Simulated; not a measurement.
# Meshes and cutoff for the phonons of KBr (Pm-3m), part 3 of 3

Aim: how dense must the meshes and how high the cutoff be for the phonons of KBr (Pm-3m)?

DFT LDA, scalar-relativistic, plane waves, PAW; PAW set soft_1.

So far. Step 11 (Another k mesh, q mesh 2×2×2): The highest optical mode at the zone centre (no LO-TO term) is 106.1 cm⁻¹, +0.0 cm⁻¹ against the base run. Step 12 (Another k mesh, k-mesh 12×12×12, q mesh 2×2×2): The highest optical mode at the zone centre (no LO-TO term) is 106.1 cm⁻¹, +0.0 cm⁻¹ against the base run. The relaxed cell has a = 3.828 Å (conventional setting).

### 14. Another cutoff, cutoff 170 eV, q mesh 2×2×2

The cutoff is set to 170 eV on a small fixed q mesh.

Contents of input.yaml:

```yaml
crystal:
  lattice:
    - [3.8284122424, 0.0, 0.0]
    - [0.0, 3.8284122424, 0.0]
    - [0.0, 0.0, 3.8284122424]
  atoms:
    - { symbol: K, position: [0.0, 0.0, 0.0] }
    - { symbol: Br, position: [0.5, 0.5, 0.5] }
kpoints:
  mp_grid: { grid: [8, 8, 8] }
hamiltonian:
  xc: lda
  pseudopotentials: { kind: paw, paw: { folder: soft_1 }, xc_functional: pbe }
scf:
  occupations: { method: fixed }
output:
  eigenvalues: true
phonons:
  method: dfpt
  qmesh: [2, 2, 2]
  temperatures: { t_max: 1000, t_step: 50 }
  qpath:
    path:
      - [[0.0, 0.0, 0.0], [0.0, 0.5, 0.0], [0.5, 0.5, 0.0], [0.0, 0.0, 0.0], [0.5, 0.5, 0.5], [0.0, 0.5, 0.0]]
      - [[0.5, 0.5, 0.5], [0.5, 0.5, 0.0]]
    npoints: 10
basis:
  ecutwfc: 170
```

Command:

```sh
$ dft run input.yaml --threads 4 --pin off --max-ram 10240MiB --backend cpu --events-out ev --progress --plain --runs-dir out
```

Numbers of over 12 decimals in the logs are rounded to 6 here.

What it wrote:

```text
Warning: basis.ecutwfc = 170 eV is below the records' recommended 420 eV, and the density's cutoff is lower with it unless basis.ecutrho_ratio is high enough to keep the records' density cutoff: compare with a run at a higher cutoff
[...]
Crystal: 2 atoms, lattice volume = 56.112 Å³
Basis set: ecut = 170 eV, 257 PW (Γ), exchange–correlation on 36×36×36 points (8 copies of the dense FFT grid, shifted against one another)
Bands: 12, of which v1, the nominal top of the filled ones, is band 8 counted from 1 (7 counted from 0)
Symmetry: 48 space group operations
k-points: 35 of 512
[...]
SCF iter   1: F=—  HF=-4189.518986 eV  |F-HF|=—  |Δ(HF+E_count)|=         —  Δρ=4.19e-2  dr2=1.16e0  ethr=3.10e-3  ⟨swp⟩=5.1  Hψ=2225  notcnv=0  defer=31
[...]
SCF iter   8: F=-4189.015114 eV  HF=-4189.015114 eV  |F-HF|=0.00e0  |Δ(HF+E_count)|=  3.27e-11  Δρ=4.82e-8  dr2=1.42e-12  ethr=1.00e-12  ⟨swp⟩=7.1  Hψ=2256  notcnv=0
SCF 1 converged in 8 iterations: F = -4189.015114 eV  dr2 = 1.42e-12
[...]
k-points: 75 of 512 (irreducible under 8 space group operations, time reversal used)
[...]
SCF iter   3: F=-4189.015114 eV  HF=-4189.015114 eV  |F-HF|=3.82e-11  |Δ(HF+E_count)|=  7.46e-11  Δρ=2.47e-7  dr2=5.69e-11  ethr=1.00e-12  ⟨swp⟩=3.5  Hψ=3742  notcnv=0
SCF 2 converged in 3 iterations: F = -4189.015114 eV  dr2 = 5.69e-11
[...]
SCF converged after 8 iterations
Free energy (F): -4189.015114 eV
[...]
Internal energy: -4189.015114 eV  (E = F + TS)
E sigma→0 (E₀):  -4189.015114 eV
Fermi energy:    3.437335 eV
[...]
--- Band table (eV; the first three rows and the last of 35) ---
  k-point 0: bands = [... 4 lower, -8.3541, 3.1263, 3.1263, 3.1263, 7.7536, 9.1622, 9.1622, 14.2803]
  k-point 1: bands = [... 4 lower, -8.4081, 2.6712, 3.1270, 3.1270, 8.1994, 9.3008, 9.5844, 14.0364]
  k-point 2: bands = [... 4 lower, -8.2693, 1.8113, 3.1196, 3.1196, 9.0214, 9.6794, 10.6520, 13.8206]
  k-point 34: bands = [... 4 lower, -8.4836, 1.5261, 1.5261, 1.5261, 11.0542, 11.0542, 11.0542, 14.1597]
[...]
ASR residual: 3.546e-5 → 0.000e0 eV/Å²; symmetrization residual: 3.983e-6 eV/Å²
  ASR residual per site (eV/Å²): 7.80e-6 3.55e-5
  Γ frequencies (cm⁻¹): 0.00 0.00 0.00 129.14 129.14 129.14
  Unit cell's response to a homogeneous field, on a k mesh of 8×8×8: 1 representative field direction (Σ response iterations 7)
  ε∞ (high-frequency dielectric tensor):
        3.017310    -0.000000    -0.000000
        0.000000     3.017310     0.000000
        0.000000     0.000000     3.017310
  ε⁰ (static dielectric tensor): not given — the deck does not say what the cell's rigid motions are, and on a molecule in a box or a wire the rigid rotations would enter the sum over the modes at Γ. For a crystal or a slab, whose only rigid motions are the translations, set phonons.rigid_motions: translations.
  Born effective charges Z* (e; rows j = field, columns β = displacement):
    site 0:
         1.18556    0.00000    0.00000
        -0.00000    1.18556    0.00000
        -0.00000    0.00000    1.18556
    site 1:
        -1.18556    0.00000   -0.00000
         0.00000   -1.18556    0.00000
         0.00000    0.00000   -1.18556
  Z* charge neutrality: 2.639e-5 e pre-enforcement
[...]
optical modes at Γ without the LO–TO term, one row a degenerate level:
      ω (cm⁻¹)  modes    IR ((D/Å)²/amu)
        129.14      3             3.7056
  optical modes at Γ + LO–TO along q̂ = [1.0000, 0.0000, 0.0000]:
      ω (cm⁻¹)  modes    IR ((D/Å)²/amu)
        129.14      2             2.4704
        179.55      1             1.2352
  optical modes at Γ + LO–TO along q̂ = [0.0000, 1.0000, 0.0000]:
      ω (cm⁻¹)  modes    IR ((D/Å)²/amu)
        129.14      2             2.4704
        179.55      1             1.2352
  optical modes at Γ + LO–TO along q̂ = [0.0000, 0.0000, 1.0000]:
      ω (cm⁻¹)  modes    IR ((D/Å)²/amu)
        129.14      2             2.4704
        179.55      1             1.2352
--- Phonons (arbitrary-q DFPT): 4 irreducible q on the 2×2×2 mesh ---
[...]
interpolated dispersion: 63 rows × 6 modes
[...]
```

Run time: 5.9 s. Hardware: 4 threads of Arm Neoverse V2, shared host; peak memory 0.4 GiB.

The run finished; it serves as a test, and its numbers are not taken as the result.

### 15. Another cutoff, cutoff 230 eV, q mesh 2×2×2

The cutoff is set to 230 eV on a small fixed q mesh.

Edit input.yaml of step 14 so:

```diff
@@ -27,2 +27,2 @@
 basis:
-  ecutwfc: 170
+  ecutwfc: 230
```

What it wrote:

```text
[...]
Crystal: 2 atoms, lattice volume = 56.112 Å³
Basis set: ecut = 230 eV, 461 PW (Γ), exchange–correlation on 40×40×40 points (8 copies of the dense FFT grid, shifted against one another)
Bands: 12, of which v1, the nominal top of the filled ones, is band 8 counted from 1 (7 counted from 0)
Symmetry: 48 space group operations
k-points: 35 of 512
[...]
SCF iter   1: F=—  HF=-4193.487176 eV  |F-HF|=—  |Δ(HF+E_count)|=         —  Δρ=3.71e-2  dr2=1.36e0  ethr=3.10e-3  ⟨swp⟩=4.9  Hψ=2278  notcnv=0  defer=54
[...]
SCF iter   8: F=-4192.884704 eV  HF=-4192.884704 eV  |F-HF|=2.73e-12  |Δ(HF+E_count)|=  1.10e-10  Δρ=3.57e-8  dr2=7.32e-13  ethr=1.00e-12  ⟨swp⟩=7.1  Hψ=2521  notcnv=0
SCF 1 converged in 8 iterations: F = -4192.884704 eV  dr2 = 7.32e-13
[...]
k-points: 75 of 512 (irreducible under 8 space group operations, time reversal used)
[...]
SCF iter   3: F=-4192.884704 eV  HF=-4192.884704 eV  |F-HF|=0.00e0  |Δ(HF+E_count)|=  9.09e-13  Δρ=4.03e-8  dr2=9.29e-13  ethr=1.00e-12  ⟨swp⟩=1.0  Hψ=2100  notcnv=0
SCF 2 converged in 3 iterations: F = -4192.884704 eV  dr2 = 9.29e-13
[...]
SCF converged after 8 iterations
Free energy (F): -4192.884704 eV
[...]
Internal energy: -4192.884704 eV  (E = F + TS)
E sigma→0 (E₀):  -4192.884704 eV
Fermi energy:    3.455294 eV
[...]
--- Band table (eV; the first three rows and the last of 35) ---
  k-point 0: bands = [... 4 lower, -8.3547, 3.1319, 3.1319, 3.1319, 7.5491, 8.8348, 8.8348, 13.3858]
  k-point 1: bands = [... 4 lower, -8.3075, 2.6730, 3.1308, 3.1308, 8.0043, 8.9731, 9.2881, 13.3700]
  k-point 2: bands = [... 4 lower, -8.2154, 1.8159, 3.1245, 3.1245, 8.8696, 9.3749, 10.4340, 13.3099]
  k-point 34: bands = [... 4 lower, -8.5218, 1.5184, 1.5184, 1.5184, 10.9598, 10.9598, 10.9598, 13.4907]
[...]
ASR residual: 5.958e-5 → 0.000e0 eV/Å²; symmetrization residual: 1.155e-7 eV/Å²
  ASR residual per site (eV/Å²): 2.15e-5 5.96e-5
  Γ frequencies (cm⁻¹): 0.00 0.00 0.00 102.58 102.58 102.58
[...]
ε∞ (high-frequency dielectric tensor):
        3.101295    -0.000000    -0.000000
        0.000000     3.101295     0.000000
       -0.000000     0.000000     3.101295
[...]
Born effective charges Z* (e; rows j = field, columns β = displacement):
    site 0:
         1.18519   -0.00000   -0.00000
        -0.00000    1.18519    0.00000
        -0.00000    0.00000    1.18519
    site 1:
        -1.18519    0.00000    0.00000
         0.00000   -1.18519    0.00000
         0.00000    0.00000   -1.18519
  Z* charge neutrality: 4.309e-6 e pre-enforcement
[...]
optical modes at Γ without the LO–TO term, one row a degenerate level:
      ω (cm⁻¹)  modes    IR ((D/Å)²/amu)
        102.58      3             3.7033
  optical modes at Γ + LO–TO along q̂ = [1.0000, 0.0000, 0.0000]:
      ω (cm⁻¹)  modes    IR ((D/Å)²/amu)
        102.58      2             2.4689
        160.17      1             1.2344
  optical modes at Γ + LO–TO along q̂ = [0.0000, 1.0000, 0.0000]:
      ω (cm⁻¹)  modes    IR ((D/Å)²/amu)
        102.58      2             2.4689
        160.17      1             1.2344
  optical modes at Γ + LO–TO along q̂ = [0.0000, 0.0000, 1.0000]:
      ω (cm⁻¹)  modes    IR ((D/Å)²/amu)
        102.58      2             2.4689
        160.17      1             1.2344
--- Phonons (arbitrary-q DFPT): 4 irreducible q on the 2×2×2 mesh ---
[...]
interpolated dispersion: 63 rows × 6 modes
[...]
```

It took 6.9 s on 4 threads; peak memory 0.41 GiB; 25 s of CPU time.

The run finished; it serves as a test, and its numbers are not taken as the result.

### 16. Another cutoff, cutoff 290 eV, q mesh 2×2×2

The cutoff is set to 290 eV on a small fixed q mesh.

Edit input.yaml of step 15 so:

```diff
@@ -27,2 +27,2 @@
 basis:
-  ecutwfc: 230
+  ecutwfc: 290
```

What it wrote:

```text
[...]
Crystal: 2 atoms, lattice volume = 56.112 Å³
Basis set: ecut = 290 eV, 619 PW (Γ), exchange–correlation on 48×48×48 points (8 copies of the dense FFT grid, shifted against one another)
Bands: 12, of which v1, the nominal top of the filled ones, is band 8 counted from 1 (7 counted from 0)
Symmetry: 48 space group operations
k-points: 35 of 512
[...]
SCF iter   1: F=—  HF=-4194.161002 eV  |F-HF|=—  |Δ(HF+E_count)|=         —  Δρ=3.86e-2  dr2=1.45e0  ethr=3.10e-3  ⟨swp⟩=4.4  Hψ=2278  notcnv=0  defer=60
[...]
SCF iter   8: F=-4193.512894 eV  HF=-4193.512894 eV  |F-HF|=9.09e-13  |Δ(HF+E_count)|=  4.64e-11  Δρ=3.12e-8  dr2=5.07e-13  ethr=1.00e-12  ⟨swp⟩=7.1  Hψ=2523  notcnv=0
SCF 1 converged in 8 iterations: F = -4193.512894 eV  dr2 = 5.07e-13
[...]
k-points: 75 of 512 (irreducible under 8 space group operations, time reversal used)
[...]
SCF iter   3: F=-4193.512894 eV  HF=-4193.512894 eV  |F-HF|=5.46e-12  |Δ(HF+E_count)|=  1.18e-11  Δρ=1.44e-7  dr2=8.08e-12  ethr=1.00e-12  ⟨swp⟩=1.0  Hψ=2100  notcnv=0
SCF 2 converged in 3 iterations: F = -4193.512894 eV  dr2 = 8.08e-12
[...]
SCF converged after 8 iterations
Free energy (F): -4193.512894 eV
[...]
Internal energy: -4193.512894 eV  (E = F + TS)
E sigma→0 (E₀):  -4193.512894 eV
Fermi energy:    3.460130 eV
[...]
--- Band table (eV; the first three rows and the last of 35) ---
  k-point 0: bands = [... 4 lower, -8.3027, 3.1376, 3.1376, 3.1376, 7.4973, 8.7942, 8.7942, 13.2839]
  k-point 1: bands = [... 4 lower, -8.2774, 2.6732, 3.1351, 3.1351, 7.9424, 8.9301, 9.2462, 13.2248]
  k-point 2: bands = [... 4 lower, -8.2092, 1.8153, 3.1281, 3.1281, 8.8121, 9.3240, 10.3686, 13.1620]
  k-point 34: bands = [... 4 lower, -8.4949, 1.5180, 1.5180, 1.5180, 10.9388, 10.9388, 10.9388, 13.3457]
[...]
ASR residual: 3.080e-5 → 0.000e0 eV/Å²; symmetrization residual: 9.696e-7 eV/Å²
  ASR residual per site (eV/Å²): 3.08e-5 3.02e-5
  Γ frequencies (cm⁻¹): 0.00 0.00 0.00 106.80 106.80 106.80
[...]
ε∞ (high-frequency dielectric tensor):
        3.125196    -0.000000    -0.000000
        0.000000     3.125196     0.000000
       -0.000000     0.000000     3.125196
[...]
Born effective charges Z* (e; rows j = field, columns β = displacement):
    site 0:
         1.19259    0.00000   -0.00000
        -0.00000    1.19259    0.00000
        -0.00000    0.00000    1.19259
    site 1:
        -1.19259    0.00000    0.00000
         0.00000   -1.19259    0.00000
         0.00000    0.00000   -1.19259
  Z* charge neutrality: 2.636e-5 e pre-enforcement
[...]
optical modes at Γ without the LO–TO term, one row a degenerate level:
      ω (cm⁻¹)  modes    IR ((D/Å)²/amu)
        106.80      3             3.7497
  optical modes at Γ + LO–TO along q̂ = [1.0000, 0.0000, 0.0000]:
      ω (cm⁻¹)  modes    IR ((D/Å)²/amu)
        106.80      2             2.4998
        163.12      1             1.2499
  optical modes at Γ + LO–TO along q̂ = [0.0000, 1.0000, 0.0000]:
      ω (cm⁻¹)  modes    IR ((D/Å)²/amu)
        106.80      2             2.4998
        163.12      1             1.2499
  optical modes at Γ + LO–TO along q̂ = [0.0000, 0.0000, 1.0000]:
      ω (cm⁻¹)  modes    IR ((D/Å)²/amu)
        106.80      2             2.4998
        163.12      1             1.2499
--- Phonons (arbitrary-q DFPT): 4 irreducible q on the 2×2×2 mesh ---
[...]
interpolated dispersion: 63 rows × 6 modes
[...]
```

Elapsed: 9.7 s, on 4 threads; peak memory 0.46 GiB.

The run finished; it serves as a test, and its numbers are not taken as the result.

### 17. Another cutoff, cutoff 360 eV, q mesh 2×2×2

The cutoff is set to 360 eV on a small fixed q mesh.

Edit input.yaml of step 16 so:

```diff
@@ -27,2 +27,2 @@
 basis:
-  ecutwfc: 290
+  ecutwfc: 360
```

What it wrote:

```text
[...]
Crystal: 2 atoms, lattice volume = 56.112 Å³
Basis set: ecut = 360 eV, 895 PW (Γ), exchange–correlation on 48×48×48 points (8 copies of the dense FFT grid, shifted against one another)
Bands: 12, of which v1, the nominal top of the filled ones, is band 8 counted from 1 (7 counted from 0)
Symmetry: 48 space group operations
k-points: 35 of 512
[...]
optical modes at Γ + LO–TO along q̂ = [0.0000, 1.0000, 0.0000]:
      ω (cm⁻¹)  modes    IR ((D/Å)²/amu)
        106.03      2             2.5029
        162.62      1             1.2514
  optical modes at Γ + LO–TO along q̂ = [0.0000, 0.0000, 1.0000]:
      ω (cm⁻¹)  modes    IR ((D/Å)²/amu)
        106.03      2             2.5029
        162.62      1             1.2514
--- Phonons (arbitrary-q DFPT): 4 irreducible q on the 2×2×2 mesh ---
[...]
interpolated dispersion: 63 rows × 6 modes
[...]
[key lines of the parts left out:]
SCF converged after 8 iterations
Free energy (F): -4193.587452 eV
Fermi energy:    3.460800 eV
```

It took 12 s on 4 threads; peak memory 0.48 GiB; 43 s of CPU time.

The highest optical mode at the zone centre (no LO-TO term) is 106.0 cm⁻¹, -0.0 cm⁻¹ against the base run.

### 18. Another cutoff, cutoff 550 eV, q mesh 2×2×2

The cutoff is set to 550 eV on a small fixed q mesh.

Edit input.yaml of step 17 so:

```diff
@@ -27,2 +27,2 @@
 basis:
-  ecutwfc: 360
+  ecutwfc: 550
```

What it wrote:

```text
[...]
Crystal: 2 atoms, lattice volume = 56.112 Å³
Basis set: ecut = 550 eV, 1647 PW (Γ), exchange–correlation on 60×60×60 points (8 copies of the dense FFT grid, shifted against one another)
Bands: 12, of which v1, the nominal top of the filled ones, is band 8 counted from 1 (7 counted from 0)
Symmetry: 48 space group operations
k-points: 35 of 512
[...]
optical modes at Γ + LO–TO along q̂ = [0.0000, 1.0000, 0.0000]:
      ω (cm⁻¹)  modes    IR ((D/Å)²/amu)
        106.08      2             2.5029
        162.65      1             1.2514
  optical modes at Γ + LO–TO along q̂ = [0.0000, 0.0000, 1.0000]:
      ω (cm⁻¹)  modes    IR ((D/Å)²/amu)
        106.08      2             2.5029
        162.65      1             1.2514
--- Phonons (arbitrary-q DFPT): 4 irreducible q on the 2×2×2 mesh ---
[...]
interpolated dispersion: 63 rows × 6 modes
[...]
[key lines of the parts left out:]
SCF converged after 8 iterations
Free energy (F): -4193.591773 eV
Fermi energy:    3.460581 eV
```

Run time: 22 s. Hardware: 4 threads; peak memory 0.57 GiB.

Frequencies (cm⁻¹) solved at each irreducible wavevector; negative means imaginary. Frequencies by wavevector, by row:

```csv
q in reciprocal lattice units,star,mode 1,mode 2,mode 3,mode 4,mode 5,mode 6
0 0 0,1,0,0,0,106.1,106.1,106.1
0 0 -0.5,3,57.7,57.7,81.2,81.2,110.7,156.8
0 -0.5 -0.5,3,49.1,75.9,85.8,85.8,130.1,130.1
-0.5 -0.5 -0.5,1,96.6,96.6,96.6,117.5,117.5,117.5
```

The highest optical mode at the zone centre (no LO-TO term) is 106.1 cm⁻¹, +0.0 cm⁻¹ against the base run.

### 19. Summary of results

```yaml
mean_frequency_q_mesh_2x2x2: 93.2 cm⁻¹
mean_frequency_q_mesh_3x3x3: 93.6 cm⁻¹
mean_frequency_q_mesh_6x6x6: 93.7 cm⁻¹
highest_optical_mode_at_the_zone_centre_no_lo_to_term_k_mesh_2x2x2: 80.9 cm⁻¹
highest_optical_mode_at_the_zone_centre_no_lo_to_term_k_mesh_4x4x4: 105 cm⁻¹
highest_optical_mode_at_the_zone_centre_no_lo_to_term_k_mesh_6x6x6: 106 cm⁻¹
highest_optical_mode_at_the_zone_centre_no_lo_to_term_k_mesh_8x8x8: 106 cm⁻¹
highest_optical_mode_at_the_zone_centre_no_lo_to_term_k_mesh_12x12x12: 106 cm⁻¹
highest_optical_mode_at_the_zone_centre_no_lo_to_term_cutoff_170_ev: 129 cm⁻¹
highest_optical_mode_at_the_zone_centre_no_lo_to_term_cutoff_230_ev: 103 cm⁻¹
highest_optical_mode_at_the_zone_centre_no_lo_to_term_cutoff_290_ev: 107 cm⁻¹
highest_optical_mode_at_the_zone_centre_no_lo_to_term_cutoff_360_ev: 106 cm⁻¹
highest_optical_mode_at_the_zone_centre_no_lo_to_term_cutoff_550_ev: 106 cm⁻¹
```

What this shows: Over the whole q mesh series, coarse runs included, the mean frequency runs from 93.2 to 93.7 cm⁻¹; from 2×2×2 on it stays within 0.5 cm⁻¹ of the finest run (6×6×6), against a tolerance of 1.0. The k mesh changes along this series too, so part of the change is its. Over the whole k mesh series, coarse runs included, the lowest mode on the q mesh (acoustic modes at Γ apart) runs from -75.3 to 49.1 cm⁻¹; from 6×6×6 on all solved modes stay within 0.2 cm⁻¹ of the finest run (12×12×12), against a tolerance of 1.6. Over the whole cutoff series, coarse runs included, the lowest mode on the q mesh (acoustic modes at Γ apart) runs from 46.5 to 67.2 cm⁻¹; from 290 eV on all solved modes stay within 0.9 cm⁻¹ of the finest run (550 eV), against a tolerance of 1.6. All runs share the cell relaxed at the base settings, which is not exactly at rest under another k mesh or cutoff. The PAW files were made for PBE and serve the other functionals too. These are harmonic frequencies at zero temperature: anharmonic shifts, linewidths and thermal expansion are left out.

[Logs are printed without paths, hosts, clocks, repeated set-up lines and the standing remarks that a program may print on its own settings, such as how far it seeks lower states.]

[Hosts, paths, dates, database ids (printed as entryN), source tags and the programs' standing remarks are cut or masked in the printed files.]
